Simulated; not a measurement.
# Charge state +1 of V_C-V_C in C (Fd-3m), part 2 of 2

Wanted: the geometry of V_C-V_C at charge +1 in C (Fd-3m), and the states that it brings. We take a cell of 128 host atoms with 2 C taken out.

Plane-wave PAW DFT, PBEsol; relaxation and single points of a defect supercell at fixed charge in a uniform background.

So far: Starting point; Relaxation, PBEsol.

## Step 3: Single point on the relaxed structure

Level of this step: plane-wave PAW DFT, PBEsol; single point of a charged defect supercell on the structure relaxed with PBEsol; PAW set soft_1.

Defect states can disperse in a cell of this size, so the energy is taken again at a 2×2×2 shifted mesh, on the relaxed structure. This run also reports how far each state near the gap is spread, and the spin density at the nuclei.

The sampling is now a 2×2×2 shifted mesh.

qp1_M1.point/input.yaml

```yaml
crystal:
  checkpoint: "../qp1_M1.relax.run"
  host: checkpoint
total_charge: 1
basis:
  ecutwfc: 420
  xc_grid: 2
hamiltonian:
  xc: pbesol
  pseudopotentials: { kind: paw, paw: { folder: soft_1 }, xc_functional: pbe }
kpoints:
  mp_grid: { grid: [2, 2, 2], shift: [0.5, 0.5, 0.5] }
magnetization:
  spin_polarized: true
  initial_magnetization: 1
  spin_locking: { lock_magnetization: hard }
scf:
  occupations: { method: fermi_dirac, width: 0.01 }
  max_iter: 100
output:
  forces: true
  eigenvalues: true
  charged_corrections:
    epsilon: 5.87
    static_epsilon: 5.87
    defect_position: [0.40625, 0.53125, 0.53125]
  eigenstates: { localisation: true }
  populations: true
  efg: {}
checkpoint:
  read: "../qp1_M1.relax.run"
  write: "../qp1_M1.point.run"
  compress: false
  write_wavefunctions: false
  write_every: 100000
```

On the command line:

```bash
$ dft run input.yaml --threads 4 --pin off --max-ram 15073MiB --backend cpu --events-out ev --progress --plain --runs-dir out
```

Numbers of over 12 decimals in the logs are rounded to 6 here.

The log of the run:

```text
[...]
Warning: at least one further symmetry operation maps every atom of the structure, as the run holds it, onto an atom to within 2.67e-5 (fractional), and is not used: no operation is sought that the atoms, as the run holds them, miss by more than 2.00e-5, [...]
crystal.checkpoint: the structure is that of <dir>, a `relax` run, at its step 6: its result, under pbesol at a charge of 1 e; 126 atoms read, 0 with a starting moment; crystal.structure_sha256 for this input is
[...]
Crystal: 126 atoms, lattice volume = 718.100 Å³
Basis set: ecut = 420 eV, 14163 PW (Γ), exchange–correlation on 144×144×144 points (8 copies of the dense FFT grid, shifted against one another)
Bands: 378, of which v1, the nominal top of the filled ones, is band 252 counted from 1 (251 counted from 0)
Symmetry: 1 space group operations
[...]
k-points: 4 of 8 (time reversal used)
[...]
Stability of the state it starts from, as read at its close in the collinear treatment: not read negative (Ritz values of 1 − χ₀K, real part plus size of imaginary part, from 0.26 to 0.35, by its mixing steps under no symmetry); [...]
Starting moments: Σ|m| = 1 μB on 126 of 126 sites; this step starts from the density that it was given
[...]
iter 1 solved again at ethr=8.18e-6 eV; its pass at ethr=3.10e-3 eV (dr2=4.11e-2 eV) is discarded
[...]
SCF iter  10: F=-31085.097150 eV  HF=-31085.097150 eV  |F-HF|=2.44e-9  |Δ(HF+E_count)|=   7.90e-9  Δρ=3.83e-7 (↑3.83e-7 ↓2.58e-7)  dr2=4.19e-9  dr2_m=1.22e-10  M=1.000 μB ∫|m|=1.113 μB  ethr=6.20e-12  ⟨swp⟩=3.0  Hψ=5455  notcnv=0
SCF 1 converged in 10 iterations: F = -31085.097150 eV  dr2 = 4.19e-9
[...]
SCF converged after 10 iterations
[...]
Magnetization: 1.0000 μB (252.0000 up, 251.0000 down)
Absolute magnetization: 1.1153 μB (∫|ρ↑−ρ↓|, with the PAW one-centre terms)
[...]
Per-site moments (μB) at R_I (Å): [(0.000101653, 0.634315), (9.529442023808446e-5, 0.634174), (0.000397828, 0.634297), [... 123 left out ...]
Free energy (F): -31085.097150 eV
[...]
Internal energy: -31085.096513 eV  (E = F + TS)
E sigma→0 (E₀):  -31085.096831 eV
Entropy (-TS):   -0.000637 eV (-0.005 meV/atom)
Fermi energy:    13.997217 (↑ 13.997219, ↓ 13.504276) eV
[...]
--- Forces (eV/Å), atoms counted from 1 ---
  atom   1  C      0.02499267     0.03706522     0.03864095
  atom   2  C     -0.03181010    -0.03219195    -0.03332614
  [... 45 atoms left out ...]
  atom  48  C      0.09152800     0.17265294    -0.13489180
  [... 4 atoms left out ...]
  atom  53  C      0.22389322     0.06479003     0.04582010
  atom  54  C     -0.16020766    -0.10045157    -0.02885207
  [... 4 atoms left out ...]
  atom  59  C      0.08953556    -0.13247309     0.16830421
  atom  60  C     -0.14402365    -0.02575816    -0.08675866
  [... 16 atoms left out ...]
  atom  77  C      0.14338814     0.02307326     0.08819029
  atom  78  C     -0.09087580     0.13354879    -0.17071725
  [... 4 atoms left out ...]
  atom  83  C      0.15960963     0.10179143     0.02699055
  atom  84  C     -0.22367623    -0.06357761    -0.04482089
  [... 4 atoms left out ...]
  atom  89  C     -0.09208969    -0.17434514     0.13615608
  [... 37 atoms left out ...]
  max |Σ_I F_I| component: 2.41e-5 eV/Å
--- PAW observables at the nuclei: V_zz in 10²¹ V/m², potentials from the cell's mean, atoms counted from 1 ---
  [... 94 lines on atoms farther from the defect left out ...]
  atom  48  C  V_zz =    +0.660236   η = 0.2533   by run symmetry: allowed
            electrostatic potential = -418.692560 V   contact ρ = 860.095081 e/Å³   contact ρ_s (e/Å³): all electrons +0.009215, valence +0.007855
  [... 8 lines on atoms farther from the defect left out ...]
  atom  53  C  V_zz =    +2.192966   η = 0.0636   by run symmetry: allowed
[...]
atom  54  C  V_zz =    +2.727406   η = 0.0939   by run symmetry: allowed
[...]
atom  59  C  V_zz =    +0.658852   η = 0.2569   by run symmetry: allowed
[...]
atom  60  C  V_zz =    +2.722481   η = 0.0953   by run symmetry: allowed
[...]
atom  77  C  V_zz =    +2.723305   η = 0.0951   by run symmetry: allowed
[...]
atom  78  C  V_zz =    +0.659740   η = 0.2565   by run symmetry: allowed
[...]
atom  83  C  V_zz =    +2.727991   η = 0.0937   by run symmetry: allowed
[...]
atom  84  C  V_zz =    +2.192969   η = 0.0636   by run symmetry: allowed
[...]
atom  89  C  V_zz =    +0.660949   η = 0.2527   by run symmetry: allowed
[...]
--- Charged-cell corrections in eV (Makov–Payne, q = +1.000 e, ε = 5.870) ---
[...]
E_corr1          = +0.395605  (monopole, q²α_M/2εL)
[...]
--- Band table (eV; the first three rows and the last of 8) ---
[...]
[... further k-points left out ...]
--- Löwdin populations: 126 sites ---
  site symbol       q [e]    m [muB]
     0      C      3.9812     0.0002
     1      C      3.9812     0.0002
  [... 45 atoms left out ...]
    47      C      3.9713    -0.0014
  [... 4 atoms left out ...]
    52      C      3.9931     0.2732
    53      C      3.9826     0.0778
  [... 4 atoms left out ...]
    58      C      3.9713    -0.0013
    59      C      3.9831     0.0742
  [... 16 atoms left out ...]
    76      C      3.9831     0.0742
    77      C      3.9713    -0.0013
  [... 4 atoms left out ...]
    82      C      3.9825     0.0779
    83      C      3.9932     0.2729
  [... 4 atoms left out ...]
    88      C      3.9713    -0.0014
  [... 37 atoms left out ...]
  spilling = 0.003479 (of n_electrons = 503.000000)
```

Run time: 4 min. Hardware: 4 threads of Arm Neoverse V2, shared host; peak memory 5.4 GiB; 14 min of CPU time.

Under PBEsol at a 2×2×2 shifted mesh the largest force component on this structure is 0.22 eV/Å, so it isn't at rest in these settings.

States next to the filling edge at the first k-point, on the run's own zero (eigenstates.tsv). The participation number counts the atoms that a state is spread over, of 126; bands count from 0.

```tsv
spin	band	energy (eV)	occupation	participation	largest share on	share
down	245	11.840	1.00	110.1	C2	0.02
down	246	11.857	1.00	83.2	C60	0.03
down	247	12.191	1.00	76.9	C84	0.05
down	248	12.325	1.00	45.2	C60	0.06
down	249	12.696	1.00	107.6	C54	0.01
down	250	12.899	1.00	121.9	C84	0.02
down	251	14.334	0.00	9.8	C53	0.21
down	252	14.341	0.00	11.8	C60	0.16
down	253	15.008	0.00	10.0	C53	0.21
down	254	15.198	0.00	11.1	C60	0.15
down	255	17.831	0.00	102.3	C43	0.01
up	246	11.829	1.00	109.8	C2	0.02
up	247	12.066	1.00	57.1	C84	0.06
up	248	12.264	1.00	91.1	C60	0.03
up	249	12.676	1.00	106.1	C54	0.02
up	250	12.873	1.00	120.3	C53	0.02
up	251	13.874	1.00	11.4	C53	0.19
up	252	14.173	0.00	11.9	C60	0.14
up	253	14.551	0.00	11.5	C53	0.19
up	254	15.025	0.00	11.4	C60	0.15
up	255	17.825	0.00	102.7	C43	0.01
up	256	17.859	0.00	120.2	C34	0.01
```

Under PBEsol at the first k-point of a 2×2×2 shifted mesh, the highest filled state is spin up, spread over 11 of 126 atoms, and the lowest empty one, 0.30 eV above it, is spin up, spread over 12 of 126 atoms.

Valence electrons by atom (Löwdin), nearest atoms first, with the excess over far atoms of the same element, which can also hold differences between inequivalent host sites (the log counts sites from 0):

```tsv
atom	distance from the centre (Å)	electrons	excess
C60	2.02	3.983	0.003
C54	2.03	3.983	0.003
C83	2.03	3.983	0.002
C77	2.03	3.983	0.003
C84	2.05	3.993	0.013
C53	2.05	3.993	0.013
C59	2.57	3.971	-0.009
C89	2.58	3.971	-0.009
```

The largest moments in the atoms' spheres: C53 0.12, C84 0.12, C83 0.04, C54 0.04, C60 0.03, C77 0.03 μB.

Contact couplings A = (2/3) μ0 ge μB gN μN ρs / (2S h), for each element's most abundant magnetic isotope:

```tsv
atom	isotope	distance from the centre (Å)	contact spin density (e/Å³)	A (MHz)
C53	13C	2.05	0.507	84.4
C84	13C	2.05	0.507	84.4
C54	13C	2.03	0.230	38.3
C83	13C	2.03	0.230	38.3
C60	13C	2.02	0.225	37.5
C77	13C	2.03	0.225	37.5
C21	13C	4.43	0.0895	14.9
C116	13C	4.43	0.0894	14.9
C51	13C	4.06	0.0774	12.9
C86	13C	4.05	0.0773	12.9
```

From the caveats of place-levels on the PBEsol run of this state at a 2×2×2 shifted mesh, each cut to its opening words:

- charge +1 (1 μB): it parts from the run at its places by a charge that spreads by about 1.6 Å along one vector (1.4 Å or more is wide), by its potential at epsilon 5.87, taken [...]

## Step 4: Results

```json
{
  "charge": "+1",
  "total moment": "1.00 μB, locked in the input",
  "energy gained in the first finished relaxation of this state as set up": "8.42 eV, from the randomly displaced start",
  "largest displacement from the ideal sites": "0.12 Å",
  "atoms nearest to the centre": "C 2.02, C 2.03, C 2.03, C 2.03, C 2.05, C 2.05 Å",
  "correction by place-levels, image charge and alignment (PBEsol)": "-0.03 eV",
  "highest filled state at the first k-point": "spin up, spread over 11 of 126 atoms",
  "lowest empty state at the first k-point": "0.30 eV above it, spin up, spread over 12 of 126 atoms"
}
```

At charge +1 the cell relaxes by 8.42 eV from its start (a figure that depends in part on that start) in its first finished relaxation; after the last one (PBEsol) atoms stand up to 0.12 Å from the ideal sites; at the first k-point the highest filled state is spread over 11 of 126 atoms and the lowest empty one lies 0.30 eV above it. place-levels (PBEsol) holds charge +1 at 1 μB, and puts (+2/+1) at 0.00 eV (with band filling) and (+1/0) at 0.68 eV above the valence top, with a gap of 4.02 eV. The energy fell by 8.425 eV from the randomly displaced start; against the sites as typed, C53 ends farthest off, by 0.12 Å, once the mean shift is taken out. Against a neutral run at the same places, place-levels reads the difference in charge as wide (1.56 Å where it is widest against the cell, wide from 1.42 Å); the carrier so read can be that of either run. What this leaves open: PBEsol makes the gap too small and tends to spread out bound carriers; force components of up to 0.22 eV/Å remain in a run at the final settings.

[Logs are printed without paths, hosts, clocks, repeated set-up lines and the standing remarks that a program may print on its own settings, such as how far it seeks lower states.]

[Hosts, paths, dates, database ids (printed as entryN), source tags and the programs' standing remarks are cut or masked in the printed files.]

[A defect's name tells the site on which it was built; relaxed atoms can leave that site.]

[For some hosts the program warned that the k-mesh of the response run may be too coarse for force constants and the static dielectric constant; such warnings are not shown here.]
